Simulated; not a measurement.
## Angle-resolved view of bilayer T-SnO2

How far below the vacuum do the levels of bilayer T-SnO2 lie, and where along the normal do they sit? Spin–orbit coupling is left out of the bands unless a step names it.

Program: an electronic-structure code. Level of theory: DFT, LDA, plane-wave PAW, default files, scalar-relativistic, in the first sound run; inputs show where later runs differ. Results are calculated unless marked as measured.

## 1. The structure

Symmetry: P6_3/mmc, No. 194, hexagonal system. The conventional cell has a = 3.231 Å, b = 3.231 Å, c = 10.791 Å, α = 90.00°, β = 90.00°, γ = 120.00°. Sn has 6 O at 2.12 Å nearest. O has 3 Sn at 2.12 Å nearest. Farther neighbours and most contacts between anions are not listed.

Coordinates:

```cif
data_structure
_symmetry_space_group_name_H-M 'P6_3/mmc'
_symmetry_Int_Tables_number 194
_cell_length_a 3.2306
_cell_length_b 3.2306
_cell_length_c 10.7906
_cell_angle_alpha 90.000
_cell_angle_beta 90.000
_cell_angle_gamma 120.000
_cell_volume 97.53
loop_
_atom_site_label
_atom_site_type_symbol
_atom_site_symmetry_multiplicity
_atom_site_Wyckoff_symbol
_atom_site_fract_x
_atom_site_fract_y
_atom_site_fract_z
_atom_site_occupancy
Sn1 Sn 2 a 0.00000 0.00000 0.00000 1
O1 O 4 f 0.33333 0.66667 0.90586 1
```

## 2. The crystal that the slab is cut from

The crystal itself, as given and without relaxation, is the reference for what the surface changes.

Input file input.yaml:

```yaml
crystal:
  lattice:
    - [3.2305756168, 0.0, 0.0]
    - [-1.6152878084, 2.797760553, 0.0]
    - [0.0, 0.0, 10.790562]
  atoms:
    - { symbol: Sn, position: [0.0, 0.0, 0.0] }
    - { symbol: Sn, position: [0.0, 0.0, 0.5] }
    - { symbol: O, position: [0.3333333333, 0.6666666667, 0.905862] }
    - { symbol: O, position: [0.3333333333, 0.6666666667, 0.594138] }
    - { symbol: O, position: [0.6666666667, 0.3333333333, 0.094138] }
    - { symbol: O, position: [0.6666666667, 0.3333333333, 0.405862] }
kpoints:
  mp_grid: { grid: [12, 12, 4] }
scf:
  occupations: { method: fermi_dirac, width: 0.02 }
  n_extra_bands: 12
hamiltonian:
  xc: lda
  pseudopotentials: { kind: paw }
output:
  forces: true
  stress: true
  efg: { contact_densities: true }
  dos:
    projected: true
    de: 0.05
    e_range: [-30, 12]
    nscf_kmesh: { grid: [18, 18, 4] }
```

On the command line:

```
dft run input.yaml --threads 2 --pin off --max-ram 4096MiB --backend cpu --events-out ev --progress --plain --runs-dir out
```

Numbers of over 12 decimals in the logs are rounded to 6 here.

Output:

```text
scf.n_extra_bands = 12 over 26 filled bands (N_el = 52.0): the run solves 38 bands
Sn: output.efg is read without spin–orbit coupling, which moves field gradients at and beside such atoms by some per cent and up to a factor of two; PAW files take it under magnetization.noncollinear and magnetization.spin_orbit
Engine: dft, aarch64-unknown-linux-gnu
Pseudopotentials: kind: paw
Pseudopotential: Sn, paw, valence charge 14, recommended cutoff 420 eV (normal), Sn.paw
Pseudopotential: O, paw, valence charge 6, recommended cutoff 420 eV (normal), O.paw
Functional definition: SPW92
  exchange = slater_x
  correlation = pw_c
Crystal: 6 atoms, lattice volume = 97.529 Å³
Basis set: ecut = 420 eV, 1933 PW (Γ)
Bands: 38, of which v1, the nominal top of the filled ones, is band 26 counted from 1 (25 counted from 0)
Symmetry: 24 space group operations
Space group: P63/mmc (ITA 194), of the structure as read, at distance tolerance 4.6e-5 Å
k-points: 57 of 576
Non-local potential: Sn, projectors of the file, l = 0: 2, l = 1: 2, l = 2: 2, l = 3: 2
Non-local potential: O, projectors of the file, l = 0: 2, l = 1: 2, l = 2: 1
PAW form: soft (Blöchl's): semilocal exchange-correlation on the pseudo side does not see the compensation charge
PAW frozen core: Sn, regenerated for the run's functional, and the local potential with it (the file was generated under x = pbe(κ = 0.804, μ = 0.219515), c = pbe(β = 0.066725))
PAW frozen core: O, regenerated for the run's functional, and the local potential with it (the file was generated under x = pbe(κ = 0.804, μ = 0.219515), c = pbe(β = 0.066725))
PAW one-centre angular grid: Sn, 590 points (default); XC on 64 Gauss nodes
PAW one-centre angular grid: O, 110 points (default); XC on 64 Gauss nodes
Initial density: superposition of atomic densities (neutral atoms: chi_scale 0, normalization atom), corrected by the library's trained network
Initial wavefunctions: pseudopotential atomic-orbital guess
Functional: x = slater, c = lda
SCF iter   1: F=—  HF=-13978.870855 eV  |F-HF|=—  |Δ(HF+E_count)|=         —  Δρ=1.60e-2  dr2=2.21e-1  ethr=1.77e-3  ⟨swp⟩=6.2  Hψ=9959  notcnv=0  defer=63
preconditioner: auto → Resta (q_TF=auto, 2.457 Å⁻¹)  ε∞=2.7  [insulator: Δε(μ)=1.805 eV  Ē_g=20.549 eV  σ=0.020 eV  W_gap=1.00  n_scr=26 (ndim 8)  ℏωp=27.1 eV  f_vac=0.255  D(μ)=0.00/eV (n_scr^D=0)  ε∞_Penn≈2.7]
SCF iter   2: F=—  HF=-13978.812048 eV  |F-HF|=—  |Δ(HF+E_count)|=   5.88e-2  Δρ=5.03e-3  dr2=9.68e-3  ethr=4.25e-4  ⟨swp⟩=2.1  Hψ=3400  notcnv=0  defer=408
SCF iter   3: F=—  HF=-13978.808913 eV  |F-HF|=—  |Δ(HF+E_count)|=   3.13e-3  Δρ=1.94e-3  dr2=2.14e-3  ethr=1.86e-5  ⟨swp⟩=2.2  Hψ=3364  notcnv=0  defer=408
SCF iter   4: F=—  HF=-13978.808302 eV  |F-HF|=—  |Δ(HF+E_count)|=   6.12e-4  Δρ=6.55e-4  dr2=2.94e-4  ethr=4.11e-6  ⟨swp⟩=1.0  Hψ=1758  notcnv=0  defer=408
SCF iter   5: F=—  HF=-13978.808222 eV  |F-HF|=—  |Δ(HF+E_count)|=   7.96e-5  Δρ=8.76e-5  dr2=1.36e-5  ethr=5.66e-7  ⟨swp⟩=2.1  Hψ=3250  notcnv=0  defer=408
SCF iter   6: F=—  HF=-13978.808223 eV  |F-HF|=—  |Δ(HF+E_count)|=   1.10e-6  Δρ=2.59e-5  dr2=3.46e-7  ethr=2.62e-8  ⟨swp⟩=2.0  Hψ=2442  notcnv=0  defer=408
SCF iter   7: F=-13978.808223 eV  HF=-13978.808223 eV  |F-HF|=1.55e-8  |Δ(HF+E_count)|=   1.21e-7  Δρ=2.71e-6  dr2=1.06e-8  ethr=1.92e-10  ⟨swp⟩=11.3  Hψ=12170  notcnv=0
SCF 1 converged in 7 iterations: F = -13978.808223 eV  dr2 = 1.06e-8
  greatest PAW one-centre occupation: 0.997 electrons in one spin orbital (limit 2), on the Sn atom at site 0 (counted from 0), in its partial waves of l = 2
NSCF: frozen V_eff on 111 k-points
SCF converged after 7 iterations
Free energy (F): -13978.808223 eV
Harris-Foulkes:  -13978.808223 eV  (|F-HF|=1.55e-8)
Internal energy: -13978.808223 eV  (E = F + TS)
E sigma→0 (E₀):  -13978.808223 eV
Fermi energy:    5.221021 eV
--- Per-component energies (eV) ---
  E_band       = -360.933115
  E_kinetic    = 1070.965646
  E_local      = -4931.802247  (includes V_loc(G=0)·N_el)
  E_nonlocal   = 148.712556
  E_hartree    = 2399.851964
  E_xc         = -1040.377016
  E_vxc        = -562.043469  (∫ρ·V_xc dr)
  E_paw        = -8596.629030  (= ΣΔE_a)
  E_vpaw       = -886.484902  (= ΣTr[D̂ρ^β])
  E_aug_tail   = 0.009834  (compensation charges beyond the density's cutoff)
  E_ewald      = -3030.777412
  E_core_change = 1.237482  (= ΣΔE_core)
  E_smearing   = -0.000000  (= −TS)
  E_closure    = -0.000000  (closes the sum)
  Σ components = -13978.808223   (vs F -13978.808223, Δ=0.00e0)
--- Forces (eV/Å), atoms counted from 1 ---
  atom   1  Sn     0.00000000    -0.00000000     0.00000000
  atom   2  Sn     0.00000000    -0.00000000     0.00000000
  atom   3  O     -0.00000000     0.00000000     0.69434657
  atom   4  O      0.00000000     0.00000000    -0.69434657
  atom   5  O     -0.00000000    -0.00000000    -0.69434657
  atom   6  O     -0.00000000    -0.00000000     0.69434657
  max |Σ_I F_I| component: 2.22e-16 eV/Å
--- Stress (GPa, compression-positive) ---
       -9.187929       0.000000       0.000000
        0.000000      -9.187929       0.000000
        0.000000       0.000000      -4.922645
  P = ⅓ Tr σ = -7.7662 GPa (-77.662 kbar)
--- PAW observables at the nuclei: V_zz in 10²¹ V/m², potentials from the cell's mean, atoms counted from 1 ---
  atom   1  Sn V_zz =   +12.303879   η = 0.0000   by run symmetry: allowed
            electrostatic potential = -8168.668145 V   contact ρ = 1231335.966446 e/Å³
  atom   2  Sn V_zz =   +12.303879   η = 0.0000   by run symmetry: allowed
            electrostatic potential = -8168.668145 V   contact ρ = 1231335.966446 e/Å³
  atom   3  O  V_zz =    -6.924741   η = 0.0000   by run symmetry: allowed
            electrostatic potential = -621.554846 V   contact ρ = 2127.288432 e/Å³
  atom   4  O  V_zz =    -6.924741   η = 0.0000   by run symmetry: allowed
            electrostatic potential = -621.554846 V   contact ρ = 2127.288432 e/Å³
  atom   5  O  V_zz =    -6.924741   η = 0.0000   by run symmetry: allowed
            electrostatic potential = -621.554846 V   contact ρ = 2127.288432 e/Å³
  atom   6  O  V_zz =    -6.924741   η = 0.0000   by run symmetry: allowed
            electrostatic potential = -621.554846 V   contact ρ = 2127.288432 e/Å³
--- Band table (eV; the first three rows and the last of 57) ---
  k-point 0: bands = [... 22 lower, 3.3120, 3.3361, 3.3361, 3.7966, 6.1656, 6.9026, 9.4353, 9.7966, ... 8 higher]
  k-point 1: bands = [... 22 lower, 3.3156, 3.3327, 3.3327, 3.6923, 6.2824, 6.7989, 9.4929, 9.7469, ... 8 higher]
  k-point 2: bands = [... 22 lower, 3.3242, 3.3242, 3.4613, 3.4613, 6.5469, 6.5469, 9.6237, 9.6237, ... 8 higher]
  k-point 56: bands = [... 22 lower, 3.7890, 3.7890, 4.0165, 4.0165, 10.0424, 10.0424, 13.4954, 13.4954, ... 8 higher]
```

Run time: 14 s. Hardware: 2 threads of Arm Neoverse V1, shared host; peak memory 0.48 GiB.

Reading the cycles: dr2 is the Hartree energy of the density residual (eV), the measure of convergence; HF is the Harris–Foulkes estimate of the energy, which meets the free energy F at convergence.

This step gave:

```
free energy                                    : -13978.8082 eV
Fermi energy                                   : 5.221 eV
symmetry operations                            : 24
pressure                                       : -7.766 GPa
gap on the k-mesh                              : 1.958 eV
zero of energy                                 : valence-band maximum
share of occupied states in no projected shell : 0.005 of the occupied states in the window
```

Maxima picked by a test of local sharpness, so broad peaks and shoulders can be missing; peaks within 0.45 eV of a curve's cut are left out. Valence peaks, by row:

| photon energy (eV) | binding energy (eV) | height (% of the maximum within 13 eV) | main shell | its share (%) |
| --- | --- | --- | --- | --- |
| 40.8 | 19.68 | 30.98 | Sn 4d | 93.92 |
| 40.8 | 15.13 | 8.904 | O 2s | 70.6 |
| 40.8 | 6.231 | 13.17 | O 2p | 92.37 |
| 40.8 | 3.831 | 32.82 | O 2p | 95.58 |
| 40.8 | 3.031 | 35.88 | O 2p | 97.24 |
| 40.8 | 1.431 | 54.25 | O 2p | 98.64 |
| 40.8 | 0.5312 | 100 | O 2p | 99.44 |
| 1487 | 19.68 | 2641 | Sn 4d | 98.41 |
| 1487 | 15.18 | 413.3 | O 2s | 49.6 |
| 1487 | 6.281 | 100 | Sn 5s | 63.54 |
| 1487 | 3.931 | 98.53 | Sn 5p | 31.8 |
| 1487 | 1.431 | 63.87 | O 2p | 30.17 |
| 1487 | 0.6312 | 82.18 | Sn 4d | 47.93 |
| 8048 | 19.68 | 363.6 | Sn 4d | 95.69 |
| 8048 | 15.18 | 98.15 | O 2s | 61.4 |
| 8048 | 6.281 | 100 | Sn 5s | 92.52 |
| 8048 | 4.031 | 51.58 | Sn 5p | 40.62 |
| 8048 | 1.531 | 18.92 | Sn 5p | 54.6 |
| 8048 | 0.6312 | 11.61 | Sn 4d | 45.42 |

The spectra weight each projected shell by its atomic cross section (Dirac–Hartree–Slater) and angular factor, for linear light with the analyser at 0° from the polarisation. Broadening, on top of any smearing of the DOS itself: a Gaussian of 0.3 eV and a Lorentzian of 0.2 eV plus 0.08 times the binding energy (full widths), Fermi edge at 300 K. Curves are cut 10 eV under the photon energy, above any shell that the free atom's threshold puts out of reach, or at the lower edge of the window: 22 eV at 40.8 eV, 22 eV at 1486.7 eV and 22 eV at 8047.8 eV. Dipole terms alone, which is rough above 3 keV; no background, satellites or final-state effects.

How the area divides among the shells (%):

```csv
shell,40.8 eV,1486.7 eV,8047.8 eV
Sn 5s,0.2,1.8,14.6
Sn 5p,0.5,1.5,5.7
Sn 4d,23.8,85.5,62.9
O 2s,7.7,10.2,16.5
O 2p,67.8,1.0,0.2
```

## 3. Relaxing the atoms

System of this step: SnO2. The cell holds 6 atoms: 4 O and 2 Sn. Cell: a = 3.231 Å, b = 3.231 Å, c = 22.427 Å, α = 90.0°, β = 90.0°, γ = 120.0°. It derives from SnO2. How the cell was made: sheets cut from a layered crystal; 2 sheets. Regions: L1, 1 atom (1 O); L2, 1 atom (1 Sn); L3, 1 atom (1 O); mid, 1 atom (1 O); rest, 2 atoms (1 Sn and 1 O). Vacuum lies along c.

Levels and vacuum steps follow bond lengths, so the atoms are relaxed first. A dispersion term is on, which sets the spacing of the sheets. Its parameters are those fitted for PBE, a rough choice beside LDA, which binds strongly by itself.

Input file input.yaml:

```yaml
crystal:
  lattice:
    - [3.230575617, 0.0, 0.0]
    - [-1.615287808, 2.797760553, 0.0]
    - [0.0, 0.0, 22.4268848511]
  atoms:
    - { symbol: O, position: [0.666666667, 0.333333333, 0.665579948] }
    - { symbol: Sn, position: [0.0, 0.0, 0.62028601] }
    - { symbol: O, position: [0.333333333, 0.666666667, 0.574992072] }
    - { symbol: O, position: [0.333333333, 0.666666667, 0.425007928] }
    - { symbol: Sn, position: [0.0, 0.0, 0.37971399] }
    - { symbol: O, position: [0.666666667, 0.333333333, 0.334420052] }
kpoints:
  mp_grid: { grid: [6, 6, 1] }
scf:
  occupations: { method: fermi_dirac, width: 0.02 }
  n_extra_bands: 8
hamiltonian:
  xc: lda
  pseudopotentials: { kind: paw }
  dispersion: d3bj
output:
  forces: true
  write_potential: true
  volumetric_format: []
relax:
  f_tol: 0.03
  max_steps: 45
```

Output:

```text
Warning: the engine holds no damping parameters fitted to this dispersion correction and functional, so the run takes those fitted to pbe (hamiltonian.dispersion, under Limitations)
[...]
Crystal: 6 atoms, lattice volume = 202.703 Å³
Basis set: ecut = 420 eV, 4011 PW (Γ)
Bands: 34, of which v1, the nominal top of the filled ones, is band 26 counted from 1 (25 counted from 0)
Symmetry: 12 space group operations
[...]
k-points: 7 of 36 (time reversal used)
[...]
SCF iter   1: F=—  HF=-13979.662411 eV  |F-HF|=—  |Δ(HF+E_count)|=         —  Δρ=1.13e-2  dr2=2.36e-1  ethr=1.77e-3  ⟨swp⟩=9.9  Hψ=1347  notcnv=0
[...]
SCF iter   6: F=-13979.596222 eV  HF=-13979.596223 eV  |F-HF|=7.49e-7  |Δ(HF+E_count)|=   2.70e-5  Δρ=4.94e-5  dr2=2.63e-6  ethr=4.33e-8  ⟨swp⟩=14.6  Hψ=2581  notcnv=0
SCF 1 converged in 6 iterations: F = -13979.596222 eV  dr2 = 2.63e-6
[...]
relax step   1: F+E_penalty+E_count = -13979.59622214 eV  Δ(F+E_penalty+E_count) = +0.000e0 eV  max|allowed force component| = 7.351e-1 eV/Å  Δτ_max = 0.0000 Å  (6 SCF iters, dr2 threshold 2.25e-5 eV, accepted)
[...]
iter 1 solved again at ethr=6.59e-4 eV; its pass at ethr=3.10e-3 eV (dr2=3.43e-1 eV) is discarded
[...]
SCF iter   7: F=-13979.700990 eV  HF=-13979.700989 eV  |F-HF|=1.35e-6  |Δ(HF+E_count)|=   5.51e-6  Δρ=5.68e-5  dr2=2.04e-6  ethr=4.32e-8  ⟨swp⟩=13.6  Hψ=2135  notcnv=0
SCF 2 converged in 7 iterations: F = -13979.700990 eV  dr2 = 2.04e-6
[...]
relax step   2: F+E_penalty+E_count = -13979.70099042 eV  Δ(F+E_penalty+E_count) = -1.048e-1 eV  max|allowed force component| = 8.193e-2 eV/Å  Δτ_max = 0.1941 Å  (7 SCF iters, dr2 threshold 3.38e-5 eV, accepted)
[...]
SCF iter   9: F=-13979.719381 eV  HF=-13979.719381 eV  |F-HF|=4.52e-8  |Δ(HF+E_count)|=   1.62e-7  Δρ=5.02e-6  dr2=4.89e-8  ethr=1.92e-10  ⟨swp⟩=10.6  Hψ=1971  notcnv=0
SCF 3 converged in 9 iterations: F = -13979.719381 eV  dr2 = 4.89e-8
relax step   3: F+E_penalty+E_count = -13979.71938102 eV  Δ(F+E_penalty+E_count) = -1.839e-2 eV  max|allowed force component| = 1.389e-2 eV/Å  Δτ_max = 0.1906 Å  (9 SCF iters, accepted)
SCF iter   1: F=—  HF=-13979.727895 eV  |F-HF|=—  |Δ(HF+E_count)|=         —  Δρ=5.43e-3  dr2=2.26e-2  ethr=4.36e-4  ⟨swp⟩=4.7  Hψ=719  notcnv=0  defer=28
[...]
SCF iter   8: F=-13979.720295 eV  HF=-13979.720295 eV  |F-HF|=6.65e-8  |Δ(HF+E_count)|=   5.36e-8  Δρ=6.71e-6  dr2=7.62e-8  ethr=1.92e-10  ⟨swp⟩=11.9  Hψ=1898  notcnv=0
SCF 4 converged in 8 iterations: F = -13979.720295 eV  dr2 = 7.62e-8
relax step   4: F+E_penalty+E_count = -13979.72029478 eV  Δ(F+E_penalty+E_count) = -9.138e-4 eV  max|allowed force component| = 7.181e-3 eV/Å  Δτ_max = 0.0423 Å  (8 SCF iters, accepted)
NSCF: frozen V_eff on 7 k-points
the band table was solved once a step of the walk had ended and its energy, with any forces and stress, was formed, with the checks that follow a solve (1584 applications of the Hamiltonian). They found nothing against the state; the energy, forces and stress were not computed again (output.eigenvalues in the input reference)
WARN: The output density's exchange-correlation potential varies sharply where the density is thin. Do not read a vacuum level from v_tot or v_xc, or from such a field of the output density. On a cell that repeats whose density bears no net charge and no dipole along the vacuum's axis use v_es (v_loc + v_h of the components); under efield.dipole_correction with no amplitude use v_es + v_field, which holds any externa [...]
SCF converged after 8 iterations
Free energy (F): -13979.720295 eV
[...]
Internal energy: -13979.720295 eV  (E = F + TS)
E sigma→0 (E₀):  -13979.720295 eV
Fermi energy:    -1.151284 eV
[...]
--- Forces (eV/Å), atoms counted from 1 ---
  atom   1  O      0.00000000    -0.00000000     0.00028052
  atom   2  Sn    -0.00000000     0.00000000    -0.00718112
  atom   3  O      0.00000000     0.00000000    -0.00679963
  atom   4  O      0.00000000     0.00000000     0.00679963
  atom   5  Sn    -0.00000000     0.00000000     0.00718112
  atom   6  O      0.00000000    -0.00000000    -0.00028052
  max |Σ_I F_I| component: 7.36e-17 eV/Å
--- Band table (eV; the first three rows and the last of 7) ---
  k-point 0: bands = [... 22 lower, -3.3038, -3.2669, -3.2669, -2.8152, -0.1483, 0.4536, 3.1017, 3.4585, ... 4 higher]
  k-point 1: bands = [... 22 lower, -3.0392, -2.9938, -2.8613, -2.4207, 1.1269, 1.5051, 3.7903, 4.2241, ... 4 higher]
  k-point 2: bands = [... 22 lower, -2.8834, -2.8275, -2.7370, -2.3087, 2.6824, 2.8231, 4.3677, 4.9822, ... 4 higher]
  k-point 6: bands = [... 22 lower, -2.8198, -2.5655, -2.4911, -2.2185, 3.8686, 3.8980, 6.5502, 7.2460, ... 4 higher]
--- Relaxed structure (4 steps of the walk, 4 accepted, 0 SCFs on fresh bases) ---
  F+E_penalty+E_count = -13979.72029478 eV   max|allowed force component| = 7.181e-3 eV/Å
  atoms:
    - { symbol: O, position: [0.666667, 0.333333, 0.650325] }
    - { symbol: Sn, position: [0, 0, 0.607533] }
    - { symbol: O, position: [0.333333, 0.666667, 0.564817] }
    - { symbol: O, position: [0.333333, 0.666667, 0.435183] }
    - { symbol: Sn, position: [0, 0, 0.392467] }
    - { symbol: O, position: [0.666667, 0.333333, 0.349675] }
```

Run time: 9.1 s. Hardware: 2 threads; peak memory 0.39 GiB.

Step by step:

```csv
step,energy less that of the first step (eV),largest force component (eV/Å)
1,0.0000,0.7351
2,-0.1048,0.0819
3,-0.1232,0.0139
4,-0.1241,0.0072
```

Forces are held to the 12 operations that the run works with; a distortion that breaks them can't arise in this run.

The atoms that moved most (Å):

```
atom     dx     dy      dz  length
  O6  0.000  0.000   0.342   0.342
  O1  0.000  0.000  -0.342   0.342
 Sn2  0.000  0.000  -0.286   0.286
 Sn5  0.000  0.000   0.286   0.286
  O3  0.000  0.000  -0.228   0.228
  O4  0.000  0.000   0.228   0.228
```

Final coordinates:

```cif
data_structure
_symmetry_space_group_name_H-M 'P 1'
_symmetry_Int_Tables_number 1
_cell_length_a 3.2306
_cell_length_b 3.2306
_cell_length_c 22.4269
_cell_angle_alpha 90.000
_cell_angle_beta 90.000
_cell_angle_gamma 120.000
_cell_volume 202.70
loop_
_atom_site_label
_atom_site_type_symbol
_atom_site_fract_x
_atom_site_fract_y
_atom_site_fract_z
_atom_site_occupancy
O1 O 0.66667 0.33333 0.65033 1
Sn2 Sn 0.00000 0.00000 0.60753 1
O3 O 0.33333 0.66667 0.56482 1
O4 O 0.33333 0.66667 0.43518 1
Sn5 Sn 0.00000 0.00000 0.39247 1
O6 O 0.66667 0.33333 0.34967 1
```

A gap read on the k-mesh alone can miss the band edges.

This step gave:

- free energy: -13979.7203 eV
- Fermi energy: -1.151 eV
- symmetry operations: 12
- gap on the k-mesh: 2.058 eV
- ionisation potential, upper face: 8.268 eV
- upper vacuum level less the lowest empty level (Kohn–Sham affinity): 6.210 eV
- ionisation potential, lower face: 8.268 eV

The relaxation ends 21 meV an atom lower, with a largest force component of 0.0072 eV/Å.

(Continued in part 2 of 3.)

[Logs are printed without paths, hosts, clocks, repeated set-up lines and the standing remarks that a program may print on its own settings, such as how far it seeks lower states.]

[Hosts, paths, dates, database ids (printed as entryN), source tags and the programs' standing remarks are cut or masked in the printed files.]

[Maps of the electrostatic potential energy from the program leave out the sawtooth potential of an applied field or a dipole correction, so their vacuum need not be flat; work functions include it.]
